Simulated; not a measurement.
# V_O (site 1) (+1) in a 80-atom cell of CaAl2SiO6 (C2), part 2 of 2

One charge state (+1) of a vacancy in CaAl2SiO6 (C2), run in a cell of 80 host atoms with 1 O taken out.

Plane-wave PAW DFT, PBEsol; relaxation and single points of a defect supercell at fixed charge in a uniform background.

So far: Starting point; Relaxing the atoms, PBEsol.

## (3) Single point

Level of this step: plane-wave PAW DFT, PBEsol; single point of a charged defect supercell on the structure relaxed with PBEsol; PAW set soft_1.

The relaxed structure is kept and the sampling changed to a 2×2×2 shifted mesh. This run also reports how far each state near the gap is spread, and the spin density at the nuclei.

The sampling is now a 2×2×2 shifted mesh.

Contents of qp1_M1.point/input.yaml:

```yaml
crystal:
  checkpoint: "../qp1_M1.relax.run"
  host: checkpoint
total_charge: 1
basis:
  ecutwfc: 420
  xc_grid: 2
hamiltonian:
  xc: pbesol
  pseudopotentials: { kind: paw, paw: { folder: soft_1 }, xc_functional: pbe }
kpoints:
  mp_grid: { grid: [2, 2, 2], shift: [0.5, 0.5, 0.5] }
magnetization:
  spin_polarized: true
  initial_magnetization: 1
  spin_locking: { lock_magnetization: hard }
scf:
  occupations: { method: fermi_dirac, width: 0.01 }
  max_iter: 80
output:
  forces: true
  eigenvalues: true
  charged_corrections:
    epsilon: [[3.17, 0.0, 0.05], [0.0, 3.19, 0.0], [0.05, 0.0, 3.27]]
    static_epsilon: [9.52, 8.94, 9.96]
    defect_position: [0.342257, 0.521111, 0.574225]
  eigenstates: { localisation: true }
  populations: true
  efg: {}
checkpoint:
  read: "../qp1_M1.relax.run"
  write: "../qp1_M1.point.run"
  compress: false
  write_wavefunctions: false
  write_every: 100000
```

On the command line:

```bash
$ dft run input.yaml --threads 4 --pin off --max-ram 7536MiB --backend cpu --events-out ev --progress --plain --runs-dir out
```

Numbers of over 12 decimals in the logs are rounded to 6 here.

Output:

```text
[...]
crystal.checkpoint: the structure is that of <dir>, a `relax` run, at its step 6: its result, under pbesol at a charge of 1 e; 79 atoms read, 0 with a starting moment; crystal.structure_sha256 for this input is
[...]
Crystal: 79 atoms, lattice volume = 842.379 Å³
Basis set: ecut = 420 eV, 16435 PW (Γ), exchange–correlation on 144×144×180 points (8 copies of the dense FFT grid, shifted against one another)
Bands: 300, of which v1, the nominal top of the filled ones, is band 221 counted from 1 (220 counted from 0)
Symmetry: 1 space group operations
[...]
k-points: 4 of 8 (time reversal used)
[...]
Starting moments: Σ|m| = 1 μB on 79 of 79 sites; this step starts from the density that it was given
[...]
SCF iter   7: F=-54203.188534 eV  HF=-54203.188534 eV  |F-HF|=4.29e-10  |Δ(HF+E_count)|=   3.98e-9  Δρ=2.23e-7 (↑2.23e-7 ↓2.22e-7)  dr2=1.30e-9  dr2_m=4.91e-11  M=1.000 μB ∫|m|=1.029 μB  ethr=1.31e-12  ⟨swp⟩=2.5  Hψ=4200  notcnv=0
SCF 1 converged in 7 iterations: F = -54203.188534 eV  dr2 = 1.30e-9
[...]
SCF converged after 7 iterations
Stability checked in part: among states of this total moment the steps that led to this state did not find it unstable. No probe was made; neither looks for a lower state of another moment (fixed_total_moment; see scf.lower_state_search)
Magnetization: 1.0000 μB (221.0000 up, 220.0000 down)
Absolute magnetization: 1.0326 μB (∫|ρ↑−ρ↓|, with the PAW one-centre terms)
[...]
Per-site moments (μB) at R_I (Å): [(0.016140, 0.983613), (0.000142223, 0.971362), (1.9723024281389734e-7, 0.974232), [... 76 left out ...]
Free energy (F): -54203.188534 eV
[...]
Internal energy: -54203.188534 eV  (E = F + TS)
E sigma→0 (E₀):  -54203.188534 eV
Fermi energy:    8.856903 (↑ 9.899434, ↓ 8.068097) eV
[...]
--- Forces (eV/Å), atoms counted from 1 ---
  atom   1  Ca     0.00755259    -0.00860067    -0.02260017
  atom   2  Ca     0.00559909    -0.00654455     0.00517339
  [... 7 atoms left out ...]
  atom  10  Al    -0.03340151    -0.01452361    -0.01117864
  [... 9 atoms left out ...]
  atom  20  Al     0.01109945    -0.02364229    -0.00237104
  [... 1 atom left out ...]
  atom  22  Al     0.01079760     0.00012747     0.02062092
  [... 23 atoms left out ...]
  atom  46  O     -0.01920702     0.01039562     0.00622465
  [... 4 atoms left out ...]
  atom  51  O     -0.00300471     0.01684306     0.00839270
  [... 5 atoms left out ...]
  atom  57  O     -0.00072629     0.00245519    -0.00350141
  [... 3 atoms left out ...]
  atom  61  O     -0.00956221    -0.00125542    -0.00338893
  [... 11 atoms left out ...]
  atom  73  O     -0.00283606    -0.00882353    -0.00173647
  [... 3 atoms left out ...]
  atom  77  O      0.00431294     0.00647371     0.00405459
  [... 2 atoms left out ...]
  max |Σ_I F_I| component: 3.76e-5 eV/Å
--- PAW observables at the nuclei: V_zz in 10²¹ V/m², potentials from the cell's mean, atoms counted from 1 ---
  atom   1  Ca V_zz =    +4.007061   η = 0.1197   by run symmetry: allowed
            electrostatic potential = -2215.917824 V   contact ρ = 41547.574184 e/Å³   contact ρ_s (e/Å³): all electrons +0.333840, valence +0.353005
  [... 16 lines on atoms farther from the defect left out ...]
  atom  10  Al V_zz =    -2.985120   η = 0.7184   by run symmetry: allowed
[...]
atom  20  Al V_zz =    -2.543235   η = 0.8779   by run symmetry: allowed
[...]
atom  22  Al V_zz =    +0.756601   η = 0.7428   by run symmetry: allowed
[...]
atom  46  O  V_zz =    -3.293322   η = 0.6264   by run symmetry: allowed
[...]
atom  51  O  V_zz =    +4.670668   η = 0.1447   by run symmetry: allowed
[...]
atom  57  O  V_zz =    +6.214354   η = 0.9729   by run symmetry: allowed
[...]
atom  61  O  V_zz =    +6.695900   η = 0.5440   by run symmetry: allowed
[...]
atom  73  O  V_zz =    +7.149456   η = 0.3086   by run symmetry: allowed
[...]
atom  77  O  V_zz =    +5.251368   η = 0.5003   by run symmetry: allowed
[...]
--- Charged-cell corrections in eV (Makov–Payne, q = +1.000 e, ε = [[3.170, 0.000, 0.050], [0.000, 3.190, 0.000], [0.050, 0.000, 3.270]] of the electrons, [9.520, 8.940, 9.960] with the ions) ---
[...]
F Makov-Payne    = n/a  (the rows are of the electrons' constant alone; dft place-levels tells what screens the charge)
[...]
--- Band table (eV; the first three rows and the last of 8) ---
[...]
[... further k-points left out ...]
--- Löwdin populations: 79 sites ---
  site symbol       q [e]    m [muB]
     0     Ca      8.1992     0.0223
     1     Ca      8.1862     0.0039
  [... 7 atoms left out ...]
     9     Al      2.0579     0.4431
  [... 9 atoms left out ...]
    19     Al      1.8487     0.0674
  [... 1 atom left out ...]
    21     Al      1.8769     0.1317
  [... 23 atoms left out ...]
    45      O      6.8524     0.0157
  [... 4 atoms left out ...]
    50      O      6.8947     0.0243
  [... 5 atoms left out ...]
    56      O      6.7688     0.0176
  [... 3 atoms left out ...]
    60      O      6.7973     0.0466
  [... 11 atoms left out ...]
    72      O      6.8166     0.0100
  [... 3 atoms left out ...]
    76      O      6.8475     0.0263
  [... 2 atoms left out ...]
  spilling = 0.011717 (of n_electrons = 441.000000)
```

The job ended after 5.9 min (4 threads of Arm Neoverse N1, shared host; peak memory 5.1 GiB).

Under PBEsol at a 2×2×2 shifted mesh the largest force component on this structure is 0.03 eV/Å.

States next to the filling edge at the first k-point, on the run's own zero (eigenstates.tsv). The participation number counts the atoms that a state is spread over, of 79; bands count from 0.

```tsv
spin	band	energy (eV)	occupation	participation	largest share on	share
down	214	6.103	1.00	9.3	O50	0.27
down	215	6.139	1.00	10.4	O49	0.21
down	216	6.192	1.00	6.9	O39	0.28
down	217	6.519	1.00	4.8	O49	0.33
down	218	6.553	1.00	3.5	O48	0.38
down	219	6.584	1.00	4.7	O38	0.32
down	220	9.544	0.00	7.3	Al10	0.32
down	221	11.745	0.00	70.6	Al10	0.04
down	222	12.551	0.00	18.9	Ca1	0.15
down	223	12.805	0.00	35.2	Ca1	0.08
down	224	12.920	0.00	28.0	Ca4	0.11
up	215	6.133	1.00	11.0	O38	0.20
up	216	6.179	1.00	8.7	O39	0.26
up	217	6.495	1.00	4.1	O49	0.39
up	218	6.551	1.00	3.5	O48	0.38
up	219	6.578	1.00	4.1	O38	0.35
up	220	8.134	1.00	6.5	Al10	0.35
up	221	11.628	0.00	62.8	Al22	0.05
up	222	12.149	0.00	15.2	Ca1	0.14
up	223	12.546	0.00	22.8	Al20	0.12
up	224	12.886	0.00	31.7	Ca2	0.09
up	225	12.974	0.00	26.8	Ca4	0.12
```

Under PBEsol at the first k-point of a 2×2×2 shifted mesh, the highest filled state is spin up, spread over 7 of 79 atoms, and the lowest empty one, 1.41 eV above it, is spin down, spread over 7 of 79 atoms.

Valence electrons by atom (Löwdin), nearest atoms first, with the excess over far atoms of the same element, which can also hold differences between inequivalent host sites (the log counts sites from 0):

```tsv
atom	distance from the centre (Å)	electrons	excess
Al10	1.77	2.058	0.259
Al22	2.03	1.877	0.079
Al20	2.20	1.849	0.050
O57	2.41	6.769	-0.079
Ca1	2.46	8.199	0.017
O46	2.52	6.852	0.005
O61	2.61	6.797	-0.050
O73	2.63	6.817	-0.031
```

The atoms' spheres hold 0.25 of the 1 μB, none over 0.04 μB.

Contact couplings A = (2/3) μ0 ge μB gN μN ρs / (2S h), for each element's most abundant magnetic isotope:

```tsv
atom	isotope	distance from the centre (Å)	contact spin density (e/Å³)	A (MHz)
Al10	27Al	1.77	2.84	490.3
Al22	27Al	2.03	0.390	67.4
O61	17O	2.61	0.399	-35.9
O57	17O	2.41	0.313	-28.1
O37	17O	3.07	0.251	-22.5
O51	17O	2.68	0.217	-19.5
O77	17O	2.85	0.181	-16.3
Al20	27Al	2.20	0.0893	15.4
Ca1	43Ca	2.46	0.334	-14.9
O46	17O	2.52	0.164	-14.7
```

## (4) Summary of results

| Property | Result |
| --- | --- |
| charge | +1 |
| total moment | 1.00 μB, locked in the input |
| energy gained in the first finished relaxation of this state as set up | 2.79 eV, from the randomly displaced start |
| largest displacement from the ideal sites | 0.22 Å |
| atoms nearest to the centre | Al 1.77, Al 2.03, Al 2.20, O 2.41, Ca 2.46, O 2.52 Å |
| highest filled state at the first k-point | spin up, spread over 7 of 79 atoms |
| lowest empty state at the first k-point | 1.41 eV above it, spin down, spread over 7 of 79 atoms |
| largest contact hyperfine coupling | 490 MHz (27Al, Al10) |

At charge +1 the cell relaxes by 2.79 eV from its start (a figure that depends in part on that start) in its first finished relaxation; after the last one (PBEsol) atoms stand up to 0.22 Å from the ideal sites; at the first k-point the highest filled state is spread over 7 of 79 atoms and the lowest empty one lies 1.41 eV above it. The energy fell by 2.788 eV from the randomly displaced start; against the sites as typed, Al20 ends farthest off, by 0.22 Å, once the mean shift is taken out. Keep in mind: PBEsol makes the gap too small and tends to spread out bound carriers.

[Logs are printed without paths, hosts, clocks, repeated set-up lines and the standing remarks that a program may print on its own settings, such as how far it seeks lower states.]

[Hosts, paths, dates, database ids (printed as entryN), source tags and the programs' standing remarks are cut or masked in the printed files.]

[A defect's name tells the site on which it was built; relaxed atoms can leave that site.]

[For some hosts the program warned that the k-mesh of the response run may be too coarse for force constants and the static dielectric constant; such warnings are not shown here.]
